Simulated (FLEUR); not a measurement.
# HRh: parallel and opposed starts, part 2 of 3

Does HRh prefer parallel or opposed moments?

FLEUR MaX-R8.1; PBE; all-electron FLAPW, Dirac cores, scalar-relativistic bands.

So far. Step 2 (Order 1, typed as ferro +): After 26 cycles the seed has died away: no moment is left.

### Step 3. Start 2: antiferro q=(0,1/2,1/2) +-

Another pattern of signs weighs the neighbour shells otherwise.

The cell is doubled to 4 atoms to hold this order. The mesh is halved along the doubled vector, so that both cells sample the same points. The k list default-1 (kpts.xml, not shown) is a Γ-centred 12×6×12 mesh.

inp.xml

```
<?xml version="1.0" encoding="UTF-8" standalone="no"?>
<fleurInput fleurInputVersion="0.39">
   <comment>
      HRh
   </comment>
   <calculationSetup>
      <cutoffs Kmax="4.02" Gmax="12.1" GmaxXC="12.1" numbands="0"/>
      <scfLoop itmax="90" minDistance="0.00002" maxIterBroyd="15" imix="Anderson" alpha="0.05" precondParam="0.0" spinf="2.0" sdNocoIR="T"/>
      <coreElectrons ctail="T" frcor="F" kcrel="0" coretail_lmax="0"/>
      <xcFunctional name="pbe" relativisticCorrections="F"/>
      <magnetism jspins="2"/>
      <soc l_soc="F" theta="0.0" phi="0.0" spav="F"/>
      <expertModes spex="0" secvar="F"/>
      <geometryOptimization l_f="F" forcealpha="1.0" forcemix="BFGS" epsdisp="0.00001" epsforce="0.00001"/>
      <ldaU l_linMix="F" mixParam="0.05" spinf="1.0"/>
   </calculationSetup>
   <cell>
      <bzIntegration valenceElectrons="32.0" mode="hist" fermiSmearingEnergy="0.00293995">
         <kPointListSelection listName="default-1"/>
         <xi:include xmlns:xi="http://www.w3.org/2001/XInclude" href="kpts.xml"> </xi:include>
      </bzIntegration>
      <xi:include xmlns:xi="http://www.w3.org/2001/XInclude" href="sym.xml"> </xi:include>
      <bulkLattice scale="1.0">
         <bravaisMatrix>
            <row-1>    0.0000000000000000     3.8030339181432549     3.8030339181432549</row-1>
            <row-2>    7.6060678362865097     0.0000000000000000     7.6060678362865097</row-2>
            <row-3>    7.6060678362865097     3.8030339181432549     3.8030339181432549</row-3>
         </bravaisMatrix>
      </bulkLattice>
   </cell>
   <atomSpecies>
      <species name="Hydrogen (H)" element="H" atomicNumber="1">
         <mtSphere radius="1.12" gridPoints="371" logIncrement="0.022"/>
         <atomicCutoffs lmax="6" lnonsphr="4"/>
         <electronConfig flipSpins="F">
            <coreConfig></coreConfig>
            <valenceConfig>(1s1/2)</valenceConfig>
            <stateOccupation state="(1s1/2)" spinUp="0.500000" spinDown="0.500000"/>
         </electronConfig>
         <energyParameters s="1" p="2" d="3" f="4"/>
      </species>
      <species name="Rhodium (R1.001" element="Rh" atomicNumber="45">
         <mtSphere radius="2.58" gridPoints="853" logIncrement="0.015"/>
         <atomicCutoffs lmax="10" lnonsphr="8"/>
         <electronConfig flipSpins="F">
            <coreConfig>(1s1/2) (2s1/2) (2p1/2) (2p3/2) (3s1/2) (3p1/2) (3p3/2) (4s1/2) (3d3/2) (3d5/2)</coreConfig>
            <valenceConfig>(4p1/2) (4p3/2) (5s1/2) (4d3/2) (4d5/2)</valenceConfig>
            <stateOccupation state="(5s1/2)" spinUp="0.5" spinDown="0.5"/>
            <stateOccupation state="(4d3/2)" spinUp="1.6" spinDown="1.6"/>
            <stateOccupation state="(4d5/2)" spinUp="2.9005" spinDown="1.8995"/>
         </electronConfig>
         <energyParameters s="5" p="5" d="4" f="4"/>
         <lo type="SCLO" l="1" n="4" eDeriv="0"/>
      </species>
      <species name="Rhodium (R-1.001" element="Rh" atomicNumber="45">
         <mtSphere radius="2.58" gridPoints="853" logIncrement="0.015"/>
         <atomicCutoffs lmax="10" lnonsphr="8"/>
         <electronConfig flipSpins="F">
            <coreConfig>(1s1/2) (2s1/2) (2p1/2) (2p3/2) (3s1/2) (3p1/2) (3p3/2) (4s1/2) (3d3/2) (3d5/2)</coreConfig>
            <valenceConfig>(4p1/2) (4p3/2) (5s1/2) (4d3/2) (4d5/2)</valenceConfig>
            <stateOccupation state="(5s1/2)" spinUp="0.5" spinDown="0.5"/>
            <stateOccupation state="(4d3/2)" spinUp="1.6" spinDown="1.6"/>
            <stateOccupation state="(4d5/2)" spinUp="1.8995" spinDown="2.9005"/>
         </electronConfig>
         <energyParameters s="5" p="5" d="4" f="4"/>
         <lo type="SCLO" l="1" n="4" eDeriv="0"/>
      </species>
   </atomSpecies>
   <atomGroups>
      <atomGroup species="Hydrogen (H)">
         <relPos label="                   1">1.000/2.000 .0000000000 1.000/2.000</relPos>
         <force calculate="T" relaxXYZ="TTT"/>
      </atomGroup>
      <atomGroup species="Hydrogen (H)">
         <relPos label="                   2">1.000/2.000 1.000/2.000 1.000/2.000</relPos>
         <force calculate="T" relaxXYZ="TTT"/>
      </atomGroup>
      <atomGroup species="Rhodium (R1.001">
         <relPos label="                   3">.0000000000 .0000000000 .0000000000</relPos>
         <force calculate="T" relaxXYZ="TTT"/>
      </atomGroup>
      <atomGroup species="Rhodium (R-1.001">
         <relPos label="                   4">.0000000000 1.000/2.000 .0000000000</relPos>
         <force calculate="T" relaxXYZ="TTT"/>
      </atomGroup>
   </atomGroups>
   <output dos="F" band="F" slice="F">
      <bandDOS minEnergy="-.5*Htr" maxEnergy="0.5*Htr" sigma="0.015" storeEVData="T"/>
      <plotting iplot="0" polar="F">
         <plot TwoD="T" vec1="  1.0  0.0  0.0" vec2="  0.0  1.0  0.0" vec3="  0.0  0.0  1.0" zero="  0.0  0.0  0.0" file="plot"/>
      </plotting>
      <moessbauerParams electricFieldGradient="F" isomerShift="F" coreHyperfine="F" valenceHyperfine="F"/>
   </output>
</fleurInput>
```

crystal.txt

```
HRh
&input film=F cartesian=F /
0.00000000000  2.01247888180  2.01247888180
4.02495776360  0.00000000000  4.02495776360
4.02495776360  2.01247888180  2.01247888180
1.8897261246
1.0 1.0 1.0

4
1 0.50000000000  0.00000000000  0.50000000000
1 0.50000000000  0.50000000000  0.50000000000
45 0.00000000000  0.00000000000  0.00000000000 : 1.001
45 0.00000000000  0.50000000000  0.00000000000 : -1.001

&kpt div1=12 div2=6 div3=12 gamma=T /
```

On the command line:

```
$ OMP_NUM_THREADS=1 inpgen -f crystal.txt > inpgen.log  # inp.xml is then edited as shown
$ OMP_NUM_THREADS=1 mpirun -n 4 fleur_MPI > fleur.log
```

The log of the run:

```text
[banner, memory and clock lines left out]
Welcome to FLEUR        (www.flapw.de)
      MaX-Release 8.1          (www.max-centre.eu)

 ========== k-point set info ==========
 Selected k-point list: default-1
 k-point list type: mesh
 0 x 0 x 0
 Number of k points: 244

 ------------Calculation Setup---------------------------
 Number of PE/node        :            4
 Number of OMP-threads    :            1
 k-points in parallel     :            4
 pe's per k-point         :            1
 No of k-point loops      :           61
 Eigenvalue solver        :       lapack
 Number of basis functions:          268
 Approximate size of matrices (H+S) per k-point:         0.001 GB
Nuclear radius smaller than smallest radial mesh point for atom type 1 -- skipping its core isomer shift
Nuclear radius smaller than smallest radial mesh point for atom type 2 -- skipping its core isomer shift
 Iteration:     1   Distance:      15.22688937 me/bohr^3
Nuclear radius smaller than smallest radial mesh point for atom type 1 -- skipping its core isomer shift
Nuclear radius smaller than smallest radial mesh point for atom type 2 -- skipping its core isomer shift
 Iteration:     2   Distance:      13.00660808 me/bohr^3
Nuclear radius smaller than smallest radial mesh point for atom type 1 -- skipping its core isomer shift
Nuclear radius smaller than smallest radial mesh point for atom type 2 -- skipping its core isomer shift
 Iteration:     3   Distance:       7.76734706 me/bohr^3
Nuclear radius smaller than smallest radial mesh point for atom type 1 -- skipping its core isomer shift
Nuclear radius smaller than smallest radial mesh point for atom type 2 -- skipping its core isomer shift
 Iteration:     4   Distance:       4.18806984 me/bohr^3
Nuclear radius smaller than smallest radial mesh point for atom type 1 -- skipping its core isomer shift
Nuclear radius smaller than smallest radial mesh point for atom type 2 -- skipping its core isomer shift
 Iteration:     5   Distance:       4.44869304 me/bohr^3
Nuclear radius smaller than smallest radial mesh point for atom type 1 -- skipping its core isomer shift
Nuclear radius smaller than smallest radial mesh point for atom type 2 -- skipping its core isomer shift
 Iteration:     6   Distance:       1.32773375 me/bohr^3
Nuclear radius smaller than smallest radial mesh point for atom type 1 -- skipping its core isomer shift
Nuclear radius smaller than smallest radial mesh point for atom type 2 -- skipping its core isomer shift
 Iteration:     7   Distance:       0.94045650 me/bohr^3
Nuclear radius smaller than smallest radial mesh point for atom type 1 -- skipping its core isomer shift
Nuclear radius smaller than smallest radial mesh point for atom type 2 -- skipping its core isomer shift
 Iteration:     8   Distance:       0.23218367 me/bohr^3
Nuclear radius smaller than smallest radial mesh point for atom type 1 -- skipping its core isomer shift
Nuclear radius smaller than smallest radial mesh point for atom type 2 -- skipping its core isomer shift
 Iteration:     9   Distance:       0.21652415 me/bohr^3
Nuclear radius smaller than smallest radial mesh point for atom type 1 -- skipping its core isomer shift
Nuclear radius smaller than smallest radial mesh point for atom type 2 -- skipping its core isomer shift
 Iteration:    10   Distance:       0.03755754 me/bohr^3
Nuclear radius smaller than smallest radial mesh point for atom type 1 -- skipping its core isomer shift
Nuclear radius smaller than smallest radial mesh point for atom type 2 -- skipping its core isomer shift
 Iteration:    11   Distance:       0.04873445 me/bohr^3
Nuclear radius smaller than smallest radial mesh point for atom type 1 -- skipping its core isomer shift
Nuclear radius smaller than smallest radial mesh point for atom type 2 -- skipping its core isomer shift
 Iteration:    12   Distance:       0.00510807 me/bohr^3
Nuclear radius smaller than smallest radial mesh point for atom type 1 -- skipping its core isomer shift
Nuclear radius smaller than smallest radial mesh point for atom type 2 -- skipping its core isomer shift
 Iteration:    13   Distance:       0.00465452 me/bohr^3
Nuclear radius smaller than smallest radial mesh point for atom type 1 -- skipping its core isomer shift
Nuclear radius smaller than smallest radial mesh point for atom type 2 -- skipping its core isomer shift
 Iteration:    14   Distance:       0.00245265 me/bohr^3
Nuclear radius smaller than smallest radial mesh point for atom type 1 -- skipping its core isomer shift
Nuclear radius smaller than smallest radial mesh point for atom type 2 -- skipping its core isomer shift
 Iteration:    15   Distance:       0.00029944 me/bohr^3
[... lines left out ...]
 Iteration:    16   Distance:       0.00029014 me/bohr^3
[... lines left out ...]
 Iteration:    17   Distance:       0.00013627 me/bohr^3
Nuclear radius smaller than smallest radial mesh point for atom type 1 -- skipping its core isomer shift
Nuclear radius smaller than smallest radial mesh point for atom type 2 -- skipping its core isomer shift
 Iteration:    18   Distance:       0.00011663 me/bohr^3
Nuclear radius smaller than smallest radial mesh point for atom type 1 -- skipping its core isomer shift
Nuclear radius smaller than smallest radial mesh point for atom type 2 -- skipping its core isomer shift
 Iteration:    19   Distance:       0.00005165 me/bohr^3
Nuclear radius smaller than smallest radial mesh point for atom type 1 -- skipping its core isomer shift
Nuclear radius smaller than smallest radial mesh point for atom type 2 -- skipping its core isomer shift
 Iteration:    20   Distance:       0.00002573 me/bohr^3
Nuclear radius smaller than smallest radial mesh point for atom type 1 -- skipping its core isomer shift
Nuclear radius smaller than smallest radial mesh point for atom type 2 -- skipping its core isomer shift
 Iteration:    21   Distance:       0.00000905 me/bohr^3

 ********************************************************************
 Run finished successfully
 Stop message:
   all done
 ********************************************************************

--- out.xml (last complete iteration) ---
<iteration numberForCurrentRun="   21" overallNumber="   21">
         [... left out ...]
         <bandgap value="0.0005622514" units="eV"/>
         <sumValenceSingleParticleEnergies value="-9.2375608049" units="Htr"/>
         <FermiEnergy value="0.4325328610" units="Htr"/>
         <valenceDensity>
            <mtCharges spin="1">
               <mtCharge atomType="1" total="0.2556330" s="0.2333818" p="0.0201687" d="0.0018750" f="0.0001873"/>
               <mtCharge atomType="2" total="0.2556330" s="0.2333818" p="0.0201687" d="0.0018750" f="0.0001873"/>
               <mtCharge atomType="3" total="7.0916742" s="0.1775738" p="3.2088312" d="3.6594509" f="0.0357542"/>
               <mtCharge atomType="4" total="7.0916740" s="0.1775738" p="3.2088312" d="3.6594507" f="0.0357542"/>
            </mtCharges>
            <mtCharges spin="2">
               <mtCharge atomType="1" total="0.2556330" s="0.2333818" p="0.0201687" d="0.0018750" f="0.0001873"/>
               <mtCharge atomType="2" total="0.2556330" s="0.2333818" p="0.0201687" d="0.0018750" f="0.0001873"/>
               <mtCharge atomType="3" total="7.0916740" s="0.1775738" p="3.2088312" d="3.6594507" f="0.0357542"/>
               <mtCharge atomType="4" total="7.0916742" s="0.1775738" p="3.2088312" d="3.6594509" f="0.0357542"/>
            </mtCharges>
            <spinDependentCharge spin="1" total="16.0000000" interstitial="1.3053858" mtSpheres="14.6946142"/>
            <spinDependentCharge spin="2" total="16.0000000" interstitial="1.3053858" mtSpheres="14.6946142"/>
            <totalCharge value="32.0000000000"/>
         </valenceDensity>
         [... left out ...]
         <magneticMomentsInMTSpheres units="muBohr">
            <globalMagMoment atomType="1" vec="0.00000   0.00000   0.00000"/>
            <localMagMoment atomType="1" vec="0.00000   0.00000   0.00000"/>
            <globalMagMoment atomType="2" vec="0.00000   0.00000   0.00000"/>
            <localMagMoment atomType="2" vec="0.00000   0.00000   0.00000"/>
            <globalMagMoment atomType="3" vec="0.00000   0.00000   0.00000"/>
            <localMagMoment atomType="3" vec="0.00000   0.00000   0.00000"/>
            <globalMagMoment atomType="4" vec="0.00000   0.00000   0.00000"/>
            <localMagMoment atomType="4" vec="0.00000   0.00000   0.00000"/>
         </magneticMomentsInMTSpheres>
         [... left out ...]
         <totalEnergy value="    -9571.6960697442" units="Htr">
            <sumOfEigenvalues value="    -5704.1403708468">
               <coreElectrons value="-5694.9028100420"/>
               <valenceElectrons value="-9.2375608049"/>
            </sumOfEigenvalues>
            <densityCoulombPotentialIntegral value="-15318.3394311281"/>
            <densityEffectivePotentialIntegral value="-15681.8312985518"/>
            <chargeDenXCDenIntegral value="-278.7116612695"/>
            <FockExchangeEnergyValence value="0.0000000000"/>
            <FockExchangeEnergyCore value="0.0000000000"/>
         [... left out ...]
            <tkbTimesEntropy value="0.0033351010"/>
            <freeEnergy value="-9571.6994048453"/>
            <extrapolationTo0K value="-9571.6977372948"/>
         </totalEnergy>
         <densityConvergence units="me/bohr^3">
            <chargeDensity spin="1" distance="0.0000053336"/>
            <chargeDensity spin="2" distance="0.0000053455"/>
            <overallChargeDensity distance="0.0000056692"/>
            <spinDensity distance="0.0000090500"/>
         </densityConvergence>
      </iteration>
```

Elapsed: 94 s, on 4 MPI ranks of Intel Xeon Platinum 8559C (Emerald Rapids), shared host; peak memory 0.43 GiB; 6.3 min of CPU time.

The spin moment in the muffin-tin sphere vanishes on all atoms.

This step gave:

```yaml
free_energy: -260459.2095 eV
program_s_band_gap_on_this_mesh_in_a_metal_only_a_level_spacing: 5.62e-4 eV
final_state: non-magnetic
```

It ends in the same state without moments as the first start; the 3.4e-5 meV a seeded atom between them is numerical noise.

### Step 4. Order 3, typed as antiferro q=(0,0,1/2) +-

Reversing part of the moments tests the sign of the couplings between them.

The cell is doubled to 4 atoms to hold this order. The mesh is halved along the doubled vector, so that both cells sample the same points. The k list default-1 (kpts.xml, not shown) is a Γ-centred 12×12×6 mesh.

inp.xml, as its differences from that of step 3:

```diff
@@ -25,4 +25,4 @@
             <row-1>    0.0000000000000000     3.8030339181432549     3.8030339181432549</row-1>
-            <row-2>    7.6060678362865097     0.0000000000000000     7.6060678362865097</row-2>
-            <row-3>    7.6060678362865097     3.8030339181432549     3.8030339181432549</row-3>
+            <row-2>    3.8030339181432549     0.0000000000000000     3.8030339181432549</row-2>
+            <row-3>    7.6060678362865097     7.6060678362865097     0.0000000000000000</row-3>
          </bravaisMatrix>
@@ -70,7 +70,4 @@
       <atomGroup species="Hydrogen (H)">
-         <relPos label="                   1">1.000/2.000 .0000000000 1.000/2.000</relPos>
-         <force calculate="T" relaxXYZ="TTT"/>
-      </atomGroup>
-      <atomGroup species="Hydrogen (H)">
-         <relPos label="                   2">1.000/2.000 1.000/2.000 1.000/2.000</relPos>
+         <relPos label="                   1">1.000/2.000 1.000/2.000 1.000/4.000</relPos>
+         <relPos label="                   2">1.000/2.000 1.000/2.000 -1.000/4.000</relPos>
          <force calculate="T" relaxXYZ="TTT"/>
@@ -82,3 +79,3 @@
       <atomGroup species="Rhodium (R-1.001">
-         <relPos label="                   4">.0000000000 1.000/2.000 .0000000000</relPos>
+         <relPos label="                   4">.0000000000 .0000000000 1.000/2.000</relPos>
          <force calculate="T" relaxXYZ="TTT"/>
```

crystal.txt

```
HRh
&input film=F cartesian=F /
0.00000000000  2.01247888180  2.01247888180
2.01247888180  0.00000000000  2.01247888180
4.02495776360  4.02495776360  0.00000000000
1.8897261246
1.0 1.0 1.0

4
1 0.50000000000  0.50000000000  0.25000000000
1 0.50000000000  0.50000000000  0.75000000000
45 0.00000000000  0.00000000000  0.00000000000 : 1.001
45 0.00000000000  0.00000000000  0.50000000000 : -1.001

&kpt div1=12 div2=12 div3=6 gamma=T /
```

The log of the run:

```text
[banner, memory and clock lines left out]
Welcome to FLEUR        (www.flapw.de)
      MaX-Release 8.1          (www.max-centre.eu)

 ========== k-point set info ==========
 Selected k-point list: default-1
 k-point list type: mesh
 0 x 0 x 0
 Number of k points: 244

 [... set-up left out ...]
 Iteration:     1   Distance:      15.20249735 me/bohr^3
Nuclear radius smaller than smallest radial mesh point for atom type 1 -- skipping its core isomer shift
 Iteration:     2   Distance:      12.98740243 me/bohr^3
[...]
<sumOfEigenvalues value="    -5704.1403878787">
               <coreElectrons value="-5694.9028207265"/>
               <valenceElectrons value="-9.2375671521"/>
            </sumOfEigenvalues>
         [... left out ...]
            <freeEnergy value="-9571.6994048516"/>
            <extrapolationTo0K value="-9571.6977373008"/>
         </totalEnergy>
         <densityConvergence units="me/bohr^3">
            <chargeDensity spin="1" distance="0.0000051216"/>
            <chargeDensity spin="2" distance="0.0000051216"/>
            <overallChargeDensity distance="0.0000070093"/>
            <spinDensity distance="0.0000074694"/>
         </densityConvergence>
      </iteration>
```

Wall time 96 s (4 MPI ranks); peak memory 0.42 GiB; 6.4 min of CPU time.

The spin moment in the muffin-tin sphere vanishes on all atoms.

Read from the output:

```yaml
free_energy: -260459.2095 eV
program_s_band_gap_on_this_mesh_in_a_metal_only_a_level_spacing: 0 eV
final_state: non-magnetic
```

It ends in the same state without moments as the first start; the 5.2e-5 meV a seeded atom between them is numerical noise.

(Continued in part 3 of 3.)

[Logs and program files are shortened in this print: banners, set-up blocks, solver, clock and traceback lines can be left out without a mark of their own.]

[Logs are printed without paths, hosts, clocks, repeated set-up lines and the standing remarks that a program may print on its own settings, such as how far it seeks lower states.]

[Hosts, paths, dates, database ids (printed as entryN), source tags and the programs' standing remarks are cut or masked in the printed files.]

[Where a cell is said to come from a database of computed structures, the database is the Materials Project.]
